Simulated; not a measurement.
# V_O (site 1) (+1) in a 80-atom cell of CaAl2SiO6 (C2)

One charge state (+1) of a vacancy in CaAl2SiO6 (C2), run in a cell of 80 host atoms with 1 O taken out.

Program: an electronic-structure code. Level of theory: plane-wave PAW DFT, PBEsol; relaxation and single points of a defect supercell at fixed charge in a uniform background. Results are calculated unless marked as measured.

## (1) Starting point

The cell holds 79 atoms: 8 Ca, 16 Al, 8 Si and 47 O. Its edges and angles: a = 10.110 Å, b = 9.623 Å, c = 12.923 Å, α = 50.7°, β = 62.5°, γ = 81.8°. It derives from CaAl2SiO6 (space group C2). Nearest the centre at fractional (0.342, 0.521, 0.574): Al10 at 1.76 Å, Al22 at 1.89 Å, Al20 at 1.98 Å, Ca1 at 2.37 Å, O57 at 2.51 Å, O46 at 2.63 Å, O61 at 2.70 Å, O51 at 2.72 Å. The cell carries charge +1.

Screening for the image-charge correction: ε∞ = principal values (3.15, 3.19, 3.29), ε0 = (9.52, 8.94, 9.96), from a response run on this crystal (DFPT, PBEsol) at that run's own cell.

The cell's shortest repeat is 9.6 Å.

The total moment is held at 1 μB.

## (2) Relaxing the atoms, PBEsol

Each atom starts 0.05 Å or so off its site in a random direction. Forces are taken at one point at (¼, ¼, ¼). The cell holds 1 electron fewer than the neutral one, with a uniform background that keeps it neutral on the whole. The electron count is odd, so at least one spin is unpaired; this run locks the moment at 1 μB.

Contents of qp1_M1.relax/input.yaml:

```yaml
crystal:
  lattice:
    - [-1.45684104, 8.62266297, 5.07281174]
    - [8.16835368, 0.0, 5.08653488]
    - [9.62519472, 8.62266297, 0.01372314]
  atoms:
    - { symbol: Ca, position: [0.34408007, 0.65591993, 0.34408007] }
    - { symbol: Ca, position: [0.34408007, 0.65591993, 0.84408007] }
    - { symbol: Ca, position: [0.84408007, 0.15591993, 0.34408007] }
    - { symbol: Ca, position: [0.84408007, 0.15591993, 0.84408007] }
    - { symbol: Ca, position: [0.40596147, 0.09403853, 0.40596147] }
    - { symbol: Ca, position: [0.40596147, 0.09403853, 0.90596147] }
    - { symbol: Ca, position: [0.90596147, 0.59403853, 0.40596147] }
    - { symbol: Ca, position: [0.90596147, 0.59403853, 0.90596147] }
    - { symbol: Al, position: [0.28875168, 0.67362881, 0.11146309] }
    - { symbol: Al, position: [0.28875168, 0.67362881, 0.61146309] }
    - { symbol: Al, position: [0.78875168, 0.17362881, 0.11146309] }
    - { symbol: Al, position: [0.78875168, 0.17362881, 0.61146309] }
    - { symbol: Al, position: [0.11146309, 0.92615642, 0.28875168] }
    - { symbol: Al, position: [0.11146309, 0.92615642, 0.78875168] }
    - { symbol: Al, position: [0.61146309, 0.42615642, 0.28875168] }
    - { symbol: Al, position: [0.61146309, 0.42615642, 0.78875168] }
    - { symbol: Al, position: [0.04438819, 0.95561181, 0.04438819] }
    - { symbol: Al, position: [0.04438819, 0.95561181, 0.54438819] }
    - { symbol: Al, position: [0.54438819, 0.45561181, 0.04438819] }
    - { symbol: Al, position: [0.54438819, 0.45561181, 0.54438819] }
    - { symbol: Al, position: [0.20509845, 0.29490155, 0.20509845] }
    - { symbol: Al, position: [0.20509845, 0.29490155, 0.70509845] }
    - { symbol: Al, position: [0.70509845, 0.79490155, 0.20509845] }
    - { symbol: Al, position: [0.70509845, 0.79490155, 0.70509845] }
    - { symbol: Si, position: [0.45995899, 0.07301229, 0.13629633] }
    - { symbol: Si, position: [0.45995899, 0.07301229, 0.63629633] }
    - { symbol: Si, position: [0.95995899, 0.57301229, 0.13629633] }
    - { symbol: Si, position: [0.95995899, 0.57301229, 0.63629633] }
    - { symbol: Si, position: [0.13629633, 0.33073239, 0.45995899] }
    - { symbol: Si, position: [0.13629633, 0.33073239, 0.95995899] }
    - { symbol: Si, position: [0.63629633, 0.83073239, 0.45995899] }
    - { symbol: Si, position: [0.63629633, 0.83073239, 0.95995899] }
    - { symbol: O, position: [0.34225747, 0.52111072, 0.074225] }
    - { symbol: O, position: [0.34225747, 0.52111072, 0.574225] }
    - { symbol: O, position: [0.84225747, 0.02111072, 0.074225] }
    - { symbol: O, position: [0.84225747, 0.02111072, 0.574225] }
    - { symbol: O, position: [0.21563024, 0.85939904, 0.01263159] }
    - { symbol: O, position: [0.21563024, 0.85939904, 0.51263159] }
    - { symbol: O, position: [0.71563024, 0.35939904, 0.01263159] }
    - { symbol: O, position: [0.71563024, 0.35939904, 0.51263159] }
    - { symbol: O, position: [0.17532532, 0.54854962, 0.30954356] }
    - { symbol: O, position: [0.17532532, 0.54854962, 0.80954356] }
    - { symbol: O, position: [0.67532532, 0.04854962, 0.30954356] }
    - { symbol: O, position: [0.67532532, 0.04854962, 0.80954356] }
    - { symbol: O, position: [0.074225, 0.06240681, 0.34225747] }
    - { symbol: O, position: [0.074225, 0.06240681, 0.84225747] }
    - { symbol: O, position: [0.574225, 0.56240681, 0.34225747] }
    - { symbol: O, position: [0.574225, 0.56240681, 0.84225747] }
    - { symbol: O, position: [0.01263159, 0.91233913, 0.21563024] }
    - { symbol: O, position: [0.01263159, 0.91233913, 0.71563024] }
    - { symbol: O, position: [0.51263159, 0.41233913, 0.21563024] }
    - { symbol: O, position: [0.51263159, 0.41233913, 0.71563024] }
    - { symbol: O, position: [0.30954356, 0.9665815, 0.17532532] }
    - { symbol: O, position: [0.30954356, 0.9665815, 0.67532532] }
    - { symbol: O, position: [0.80954356, 0.4665815, 0.17532532] }
    - { symbol: O, position: [0.80954356, 0.4665815, 0.67532532] }
    - { symbol: O, position: [0.40626962, 0.211244, 0.17608095] }
    - { symbol: O, position: [0.40626962, 0.211244, 0.67608095] }
    - { symbol: O, position: [0.90626962, 0.711244, 0.17608095] }
    - { symbol: O, position: [0.90626962, 0.711244, 0.67608095] }
    - { symbol: O, position: [0.03524197, 0.40859294, 0.23051285] }
    - { symbol: O, position: [0.03524197, 0.40859294, 0.73051285] }
    - { symbol: O, position: [0.53524197, 0.90859294, 0.23051285] }
    - { symbol: O, position: [0.53524197, 0.90859294, 0.73051285] }
    - { symbol: O, position: [0.07278592, 0.69155095, 0.45349775] }
    - { symbol: O, position: [0.07278592, 0.69155095, 0.95349775] }
    - { symbol: O, position: [0.57278592, 0.19155095, 0.45349775] }
    - { symbol: O, position: [0.57278592, 0.19155095, 0.95349775] }
    - { symbol: O, position: [0.17608095, 0.20640544, 0.40626962] }
    - { symbol: O, position: [0.17608095, 0.20640544, 0.90626962] }
    - { symbol: O, position: [0.67608095, 0.70640544, 0.40626962] }
    - { symbol: O, position: [0.67608095, 0.70640544, 0.90626962] }
    - { symbol: O, position: [0.23051285, 0.32565224, 0.03524197] }
    - { symbol: O, position: [0.23051285, 0.32565224, 0.53524197] }
    - { symbol: O, position: [0.73051285, 0.82565224, 0.03524197] }
    - { symbol: O, position: [0.73051285, 0.82565224, 0.53524197] }
    - { symbol: O, position: [0.45349775, 0.78216538, 0.07278592] }
    - { symbol: O, position: [0.45349775, 0.78216538, 0.57278592] }
    - { symbol: O, position: [0.95349775, 0.28216538, 0.07278592] }
    - { symbol: O, position: [0.95349775, 0.28216538, 0.57278592] }
  supercell: [1, 1, 1]
  defects: [{ vacancy: 33 }]
total_charge: 1
basis:
  ecutwfc: 420
  xc_grid: 2
hamiltonian:
  xc: pbesol
  pseudopotentials: { kind: paw, paw: { folder: soft_1 }, xc_functional: pbe }
kpoints:
  mp_grid: { grid: [1, 1, 1], shift: [0.25, 0.25, 0.25] }
magnetization:
  spin_polarized: true
  initial_magnetization: 1
  spin_locking: { lock_magnetization: hard }
scf:
  occupations: { method: fixed }
  max_iter: 80
output:
  forces: true
  charged_corrections:
    epsilon: [[3.17, 0.0, 0.05], [0.0, 3.19, 0.0], [0.05, 0.0, 3.27]]
    static_epsilon: [9.52, 8.94, 9.96]
relax:
  f_tol: 0.02
  max_steps: 80
  random_displacement: { amplitude: 0.05, seed: 7707 }
checkpoint:
  write: "../qp1_M1.relax.run"
  compress: false
  write_wavefunctions: true
  write_every: 100000
```

On the command line:

```bash
$ dft run input.yaml --threads 4 --pin off --max-ram 7536MiB --backend cpu --events-out ev --progress --plain --runs-dir out
```

Numbers of over 12 decimals in the logs are rounded to 6 here.

Output:

```text
[... repeated set-up lines and file paths are left out, and long positions are rounded to six places ...]
Engine: dft, aarch64-unknown-linux-gnu
Pseudopotentials: kind: paw
Pseudopotential: Ca, paw, valence charge 10, recommended cutoff 420 eV (normal), soft_1/Ca.paw
Pseudopotential: Al, paw, valence charge 3, recommended cutoff 420 eV (normal), soft_1/Al.paw
Pseudopotential: Si, paw, valence charge 4, recommended cutoff 420 eV (normal), soft_1/Si.paw
Pseudopotential: O, paw, valence charge 6, recommended cutoff 420 eV (normal), soft_1/O.paw
Functional definition: PBEsol
  exchange = pbesol_x
  correlation = pbesol_c
Crystal: 79 atoms, lattice volume = 842.379 Å³
Basis set: ecut = 420 eV, 16435 PW (Γ), exchange–correlation on 144×144×180 points (8 copies of the dense FFT grid, shifted against one another)
Bands: 300, of which v1, the nominal top of the filled ones, is band 221 counted from 1 (220 counted from 0)
Symmetry: 1 space group operations
k-points: 1
Non-local potential: Ca, projectors of the file, l = 0: 3, l = 1: 2, l = 2: 2
Non-local potential: Al, projectors of the file, l = 0: 2, l = 1: 2, l = 2: 1
Non-local potential: Si, projectors of the file, l = 0: 2, l = 1: 2, l = 2: 1
Non-local potential: O, projectors of the file, l = 0: 2, l = 1: 2, l = 2: 1
PAW form: soft (Blöchl's): semilocal exchange-correlation on the pseudo side does not see the compensation charge
PAW frozen core: Ca, regenerated for the run's functional, and the local potential with it (the file was generated under x = pbe(κ = 0.804, μ = 0.219515), c = pbe(β = 0.066725))
PAW frozen core: Al, regenerated for the run's functional, and the local potential with it (the file was generated under x = pbe(κ = 0.804, μ = 0.219515), c = pbe(β = 0.066725))
PAW frozen core: Si, regenerated for the run's functional, and the local potential with it (the file was generated under x = pbe(κ = 0.804, μ = 0.219515), c = pbe(β = 0.066725))
PAW frozen core: O, regenerated for the run's functional, and the local potential with it (the file was generated under x = pbe(κ = 0.804, μ = 0.219515), c = pbe(β = 0.066725))
PAW one-centre angular grid: Ca, 110 points (default); XC on 64 Gauss nodes
PAW one-centre angular grid: Al, 110 points (default); XC on 64 Gauss nodes
PAW one-centre angular grid: Si, 110 points (default); XC on 64 Gauss nodes
PAW one-centre angular grid: O, 110 points (default); XC on 64 Gauss nodes
Initial density: superposition of atomic densities (chi_scale 0.1, normalization cell, long waves kept (reshape's long-wave potential 0.23 eV rms))
Starting moments: Σ|m| = 1 μB on 79 of 79 sites
Initial wavefunctions: pseudopotential atomic-orbital guess
Functional: x = pbesol(κ = 0.804, μ = 0.123457), c = pbesol(β = 0.046)
SCF iter   1: F=—  HF=-54238.293060 eV  |F-HF|=—  |Δ(HF+E_count)|=         —  Δρ=4.82e-2 (↑4.75e-2 ↓4.82e-2)  dr2=1.11e2  dr2_m=7.89e-2  M=1.000 μB ∫|m|=1.030 μB  β_m=0.30  ethr=3.10e-3  ⟨swp⟩=10.0  Hψ=1954  notcnv=0  defer=151
preconditioner: auto → Resta (q_TF=auto, 2.449 Å⁻¹)  ε∞=3.4  [insulator: Δε(μ)=1.273 eV  Ē_g=17.032 eV  n_scr=194 (ndim 8)  ℏωp=26.4 eV  f_vac=0.000  ε∞_Penn≈3.4]
spin=Collinear: Resta preconditioning applied to the charge; magnetization (m = ρ↑ − ρ↓) channel mixes plain (no charge-response kernel on spin).
SCF iter   2: F=—  HF=-54214.880960 eV  |F-HF|=—  |Δ(HF+E_count)|=    2.34e1  Δρ=2.88e-2 (↑2.82e-2 ↓2.88e-2)  dr2=4.30e1  dr2_m=4.45e-2  M=1.000 μB ∫|m|=1.025 μB  β_m=0.51  ethr=3.10e-3  ⟨swp⟩=5.0  Hψ=1115  notcnv=0  defer=150
SCF iter   3: F=—  HF=-54200.841007 eV  |F-HF|=—  |Δ(HF+E_count)|=    1.40e1  Δρ=8.33e-3 (↑8.29e-3 ↓8.33e-3)  dr2=2.39e0  dr2_m=3.70e-3  M=1.000 μB ∫|m|=1.058 μB  β_m=0.63  ethr=3.10e-3  ⟨swp⟩=5.5  Hψ=1321  notcnv=0  defer=155
SCF iter   4: F=—  HF=-54200.379425 eV  |F-HF|=—  |Δ(HF+E_count)|=   4.62e-1  Δρ=2.64e-3 (↑2.56e-3 ↓2.64e-3)  dr2=1.54e-1  dr2_m=2.91e-4  M=1.000 μB ∫|m|=1.040 μB  β_m=0.70  ethr=5.42e-4  ⟨swp⟩=4.0  Hψ=1080  notcnv=0  defer=154
SCF iter   5: F=—  HF=-54200.389296 eV  |F-HF|=—  |Δ(HF+E_count)|=   9.87e-3  Δρ=1.22e-3 (↑1.21e-3 ↓1.22e-3)  dr2=3.86e-2  dr2_m=3.21e-5  M=1.000 μB ∫|m|=1.037 μB  β_m=0.64  ethr=3.48e-5  ⟨swp⟩=3.5  Hψ=856  notcnv=0  defer=155
SCF iter   6: F=—  HF=-54200.385875 eV  |F-HF|=—  |Δ(HF+E_count)|=   3.42e-3  Δρ=2.84e-4 (↑2.81e-4 ↓2.84e-4)  dr2=2.66e-3  dr2_m=5.70e-6  M=1.000 μB ∫|m|=1.036 μB  β_m=0.78  ethr=8.76e-6  ⟨swp⟩=3.0  Hψ=787  notcnv=0  defer=155
SCF iter   7: F=—  HF=-54200.387228 eV  |F-HF|=—  |Δ(HF+E_count)|=   1.35e-3  Δρ=1.58e-4 (↑1.53e-4 ↓1.58e-4)  dr2=6.60e-4  dr2_m=7.15e-7  M=1.000 μB ∫|m|=1.036 μB  β_m=0.70  ethr=6.03e-7  ⟨swp⟩=2.0  Hψ=900  notcnv=0  defer=155
SCF iter   8: F=—  HF=-54200.387194 eV  |F-HF|=—  |Δ(HF+E_count)|=   3.39e-5  Δρ=4.76e-5 (↑4.47e-5 ↓4.76e-5)  dr2=6.00e-5  dr2_m=3.40e-7  M=1.000 μB ∫|m|=1.036 μB  β_m=0.72  ethr=1.50e-7  ⟨swp⟩=2.0  Hψ=755  notcnv=0  defer=155
SCF iter   9: F=-54200.387204 eV  HF=-54200.387205 eV  |F-HF|=5.50e-7  |Δ(HF+E_count)|=   1.05e-5  Δρ=1.32e-5 (↑1.32e-5 ↓1.29e-5)  dr2=4.88e-6  dr2_m=3.96e-8  M=1.000 μB ∫|m|=1.036 μB  ethr=2.27e-9  ⟨swp⟩=4.0  Hψ=1551  notcnv=0
SCF 1 converged in 9 iterations: F = -54200.387204 eV  dr2 = 4.88e-6
  greatest PAW one-centre occupation: 0.995 electrons in one spin orbital (limit 2), on the Ca atom at site 3 (counted from 0), in its partial waves of l = 0
relax step   1: F+E_penalty+E_count = -54200.38720411 eV  Δ(F+E_penalty+E_count) = +0.000e0 eV  max|allowed force component| = 4.532e0 eV/Å  Δτ_max = 0.0000 Å  (9 SCF iters, dr2 threshold 1.00e-5 eV, accepted)
[... the SCF cycles and remarks between the steps are left out from here to the last step ...]
relax step   2: F+E_penalty+E_count = -54202.19661426 eV  Δ(F+E_penalty+E_count) = -1.809e0 eV  max|allowed force component| = 2.726e0 eV/Å  Δτ_max = 0.1247 Å  (6 SCF iters, dr2 threshold 1.00e-4 eV, accepted)
relax step   3: F+E_penalty+E_count = -54203.14460898 eV  Δ(F+E_penalty+E_count) = -9.480e-1 eV  max|allowed force component| = 1.825e-1 eV/Å  Δτ_max = 0.0964 Å  (6 SCF iters, dr2 threshold 1.00e-4 eV, accepted)
relax step   4: F+E_penalty+E_count = -54203.16473622 eV  Δ(F+E_penalty+E_count) = -2.013e-2 eV  max|allowed force component| = 1.127e-1 eV/Å  Δτ_max = 0.0421 Å  (7 SCF iters, dr2 threshold 2.08e-6 eV, accepted)
relax step   5: F+E_penalty+E_count = -54203.17472923 eV  Δ(F+E_penalty+E_count) = -9.993e-3 eV  max|allowed force component| = 1.810e-2 eV/Å  Δτ_max = 0.0275 Å  (6 SCF iters, dr2 threshold 7.94e-7 eV, accepted)
iter 1 solved again at ethr=1.33e-10 eV; its pass at ethr=3.10e-3 eV (dr2=5.88e-7 eV) is discarded
SCF iter   1: F=—  HF=-54203.174730 eV  |F-HF|=—  |Δ(HF+E_count)|=         —  Δρ=4.80e-6 (↑4.80e-6 ↓4.75e-6)  dr2=5.88e-7  dr2_m=2.27e-9  M=1.000 μB ∫|m|=1.030 μB  β_m=0.30  ethr=1.33e-10  ⟨swp⟩=1.0  Hψ=1358  notcnv=0  defer=152
SCF iter   2: F=—  HF=-54203.174729 eV  |F-HF|=—  |Δ(HF+E_count)|=   5.54e-8  Δρ=2.25e-6 (↑2.25e-6 ↓2.21e-6)  dr2=1.48e-7  dr2_m=1.31e-9  M=1.000 μB ∫|m|=1.030 μB  β_m=0.41  ethr=1.33e-10  ⟨swp⟩=2.0  Hψ=748  notcnv=0  defer=152
SCF iter   3: F=-54203.174730 eV  HF=-54203.174729 eV  |F-HF|=1.96e-8  |Δ(HF+E_count)|=   3.45e-8  Δρ=1.09e-6 (↑1.09e-6 ↓1.09e-6)  dr2=4.37e-8  dr2_m=4.09e-10  M=1.000 μB ∫|m|=1.030 μB  ethr=2.27e-11  ⟨swp⟩=3.0  Hψ=1348  notcnv=0
SCF 6 converged in 3 iterations: F = -54203.174730 eV  dr2 = 4.37e-8
relax step   6: F+E_penalty+E_count = -54203.17472951 eV  Δ(F+E_penalty+E_count) = -2.814e-7 eV  max|allowed force component| = 1.812e-2 eV/Å  Δτ_max = 0.0000 Å  (3 SCF iters, accepted)
NSCF: frozen V_eff on 1 k-points
the band table was solved once a step of the walk had ended and its energy, with any forces and stress, was formed, with the checks that follow a solve (2962 applications of the Hamiltonian). They found nothing against the state; [...]
SCF converged after 3 iterations
Magnetization: 1.0000 μB (221.0000 up, 220.0000 down)
Absolute magnetization: 1.0340 μB (∫|ρ↑−ρ↓|, with the PAW one-centre terms)
Spin contamination: 0.0019 ħ² per cell (⟨S²⟩ above its minimum at these occupations)
Per-site moments (μB) at R_I (Å): [(0.015963, 0.983613), (0.000138141, 0.971362), (4.09036641102533e-6, 0.974232), [... 76 left out ...]
Free energy (F): -54203.174730 eV
Harris-Foulkes:  -54203.174729 eV  (|F-HF|=1.96e-8)
Internal energy: -54203.174730 eV  (E = F + TS)
E sigma→0 (E₀):  -54203.174730 eV
Fermi energy:    8.126833 (↑ 8.126833, ↓ 6.585874) eV
--- Per-component energies (eV) ---
  E_band       = -1095.474941
  E_kinetic    = 10830.103128
  E_local      = -22322.568439  (includes V_loc(G=0)·N_el)
  E_nonlocal   = 3532.941022
  E_hartree    = 8015.309678
  E_xc         = -5434.359740
  E_vxc        = -6450.669966  (∫ρ·V_xc dr)
  E_paw        = -25443.468592  (= ΣΔE_a)
  E_vpaw       = -2715.937626  (= ΣTr[D̂ρ^β])
  E_aug_tail   = 0.037415  (compensation charges beyond the density's cutoff)
  E_ewald      = -23384.336800
  E_core_change = 3.167598  (= ΣΔE_core)
  E_smearing   = -0.000000  (= −TS)
  E_closure    = -0.000000  (closes the sum)
  E_deformation_potential = 16.745007  (in the stress; not in F)
  Σ components = -54203.174730   (vs F -54203.174730, Δ=0.00e0)
--- Forces (eV/Å), atoms counted from 1 ---
  atom   1  Ca     0.00290769    -0.01359832    -0.01811995
  atom   2  Ca     0.00830271    -0.00159182     0.00515651
  [... 7 atoms left out ...]
  atom  10  Al    -0.01607330    -0.01749367    -0.00463112
  [... 9 atoms left out ...]
  atom  20  Al     0.00859411    -0.01486215    -0.00041321
  [... 1 atom left out ...]
  atom  22  Al     0.00483231     0.00082977     0.00869556
  [... 23 atoms left out ...]
  atom  46  O     -0.00962828     0.01011882     0.00220069
  [... 4 atoms left out ...]
  atom  51  O     -0.00161540     0.00437524     0.00310255
  [... 5 atoms left out ...]
  atom  57  O      0.00362589     0.00191618    -0.00326904
  [... 3 atoms left out ...]
  atom  61  O     -0.00470801     0.00124899     0.00010686
  [... 11 atoms left out ...]
  atom  73  O     -0.00177270    -0.00262535    -0.00509531
  [... 3 atoms left out ...]
  atom  77  O      0.00485662     0.00177420     0.00013639
  [... 2 atoms left out ...]
  max |Σ_I F_I| component: 2.27e-4 eV/Å
--- Charged-cell corrections in eV (Makov–Payne, q = +1.000 e, ε = [9.520, 8.940, 9.960]) ---
  F (periodic)     = -54203.174730  (uncorrected; the corrections below are reported, never added to it)
  E_corr1          = +0.231188  (monopole, q²α_M/2ε̄L, of the cell on which ε is isotropic)
  F Makov-Payne    = -54202.943541  (F + E_corr1; no measured alignment; for a localised charge, not one spread in a band: unchecked)
  no potential alignment in this run, which stands beside a crystal: run the host's input off dft write-host-input, and read the two finished runs by dft place-levels (neither reads a slab, a wire or a sheet, whose cell leaves a vacuum)
--- Band table (eV) ---
  k-point 0 ↑: bands = ["-31.2492", "-31.0679", "-30.9977", "-30.9634", [... 292 left out ...] "16.8252", "16.8592", "16.9358", "17.0070"]
  k-point 0 ↓: bands = ["-31.2302", "-31.0668", "-30.9975", "-30.9634", [... 292 left out ...] "16.8485", "16.8698", "16.9633", "17.0312"]
--- Relaxed structure (6 steps of the walk, 6 accepted, 0 SCFs on fresh bases) ---
  F+E_penalty+E_count = -54203.17472951 eV   max|allowed force component| = 1.812e-2 eV/Å
  atoms:
    - { symbol: Ca, position: [0.343594, 0.665293, 0.334762] }
    - { symbol: Ca, position: [0.343187, 0.656896, 0.843697] }
    [... 7 atoms left out ...]
    - { symbol: Al, position: [0.286729, 0.675857, 0.609689] }
    [... 9 atoms left out ...]
    - { symbol: Al, position: [0.567391, 0.450824, 0.539060] }
    [... 1 atom left out ...]
    - { symbol: Al, position: [0.195110, 0.277743, 0.714695] }
    [... 23 atoms left out ...]
    - { symbol: O, position: [0.566119, 0.558955, 0.353637] }
    [... 4 atoms left out ...]
    - { symbol: O, position: [0.514803, 0.415829, 0.709404] }
    [... 5 atoms left out ...]
    - { symbol: O, position: [0.405608, 0.225486, 0.669433] }
    [... 3 atoms left out ...]
    - { symbol: O, position: [0.045413, 0.414903, 0.722687] }
    [... 11 atoms left out ...]
    - { symbol: O, position: [0.235006, 0.335788, 0.532890] }
    [... 3 atoms left out ...]
    - { symbol: O, position: [0.452826, 0.778873, 0.572887] }
    [... 2 atoms left out ...]
```

Run time: 4 min. Hardware: 4 threads of Arm Neoverse N1, shared host; peak memory 2.9 GiB; 16 min of CPU time.

The steps of the relaxation:

```tsv
step	energy less that of the first step (eV)	largest force component (eV/Å)
1	0.0000	4.5324
2	-1.8094	2.7265
3	-2.7574	0.1825
4	-2.7775	0.1127
5	-2.7875	0.0181
6	-2.7875	0.0181
```

The atoms that moved most (Å, from the sites as typed, ahead of the random displacement, the mean shift of all atoms taken out):

```tsv
atom	dx	dy	dz	length
Al20	-0.127	0.156	0.093	0.222
Al22	-0.037	0.000	-0.137	0.142
O39	-0.101	0.079	0.050	0.137
O46	0.090	0.032	-0.058	0.111
O57	0.050	-0.060	0.070	0.105
Al12	-0.032	0.094	0.011	0.100
O61	-0.042	0.023	0.084	0.097
Ca1	-0.016	-0.081	0.046	0.095
```

The largest force component ends at 0.0181 eV/Å, within the tolerance of 0.02 eV/Å. The energy fell by 2.79 eV, counted from the randomly displaced start.

Neighbours of the ideal centre at the end:

```tsv
atom	distance (Å)
Al10	1.769
Al22	2.028
Al20	2.199
O57	2.407
Ca1	2.456
O46	2.517
O61	2.608
O73	2.633
O51	2.682
```

(Part 1 of 2 ends here.)

[Logs are printed without paths, hosts, clocks, repeated set-up lines and the standing remarks that a program may print on its own settings, such as how far it seeks lower states.]

[Hosts, paths, dates, database ids (printed as entryN), source tags and the programs' standing remarks are cut or masked in the printed files.]

[A defect's name tells the site on which it was built; relaxed atoms can leave that site.]

[For some hosts the program warned that the k-mesh of the response run may be too coarse for force constants and the static dielectric constant; such warnings are not shown here.]
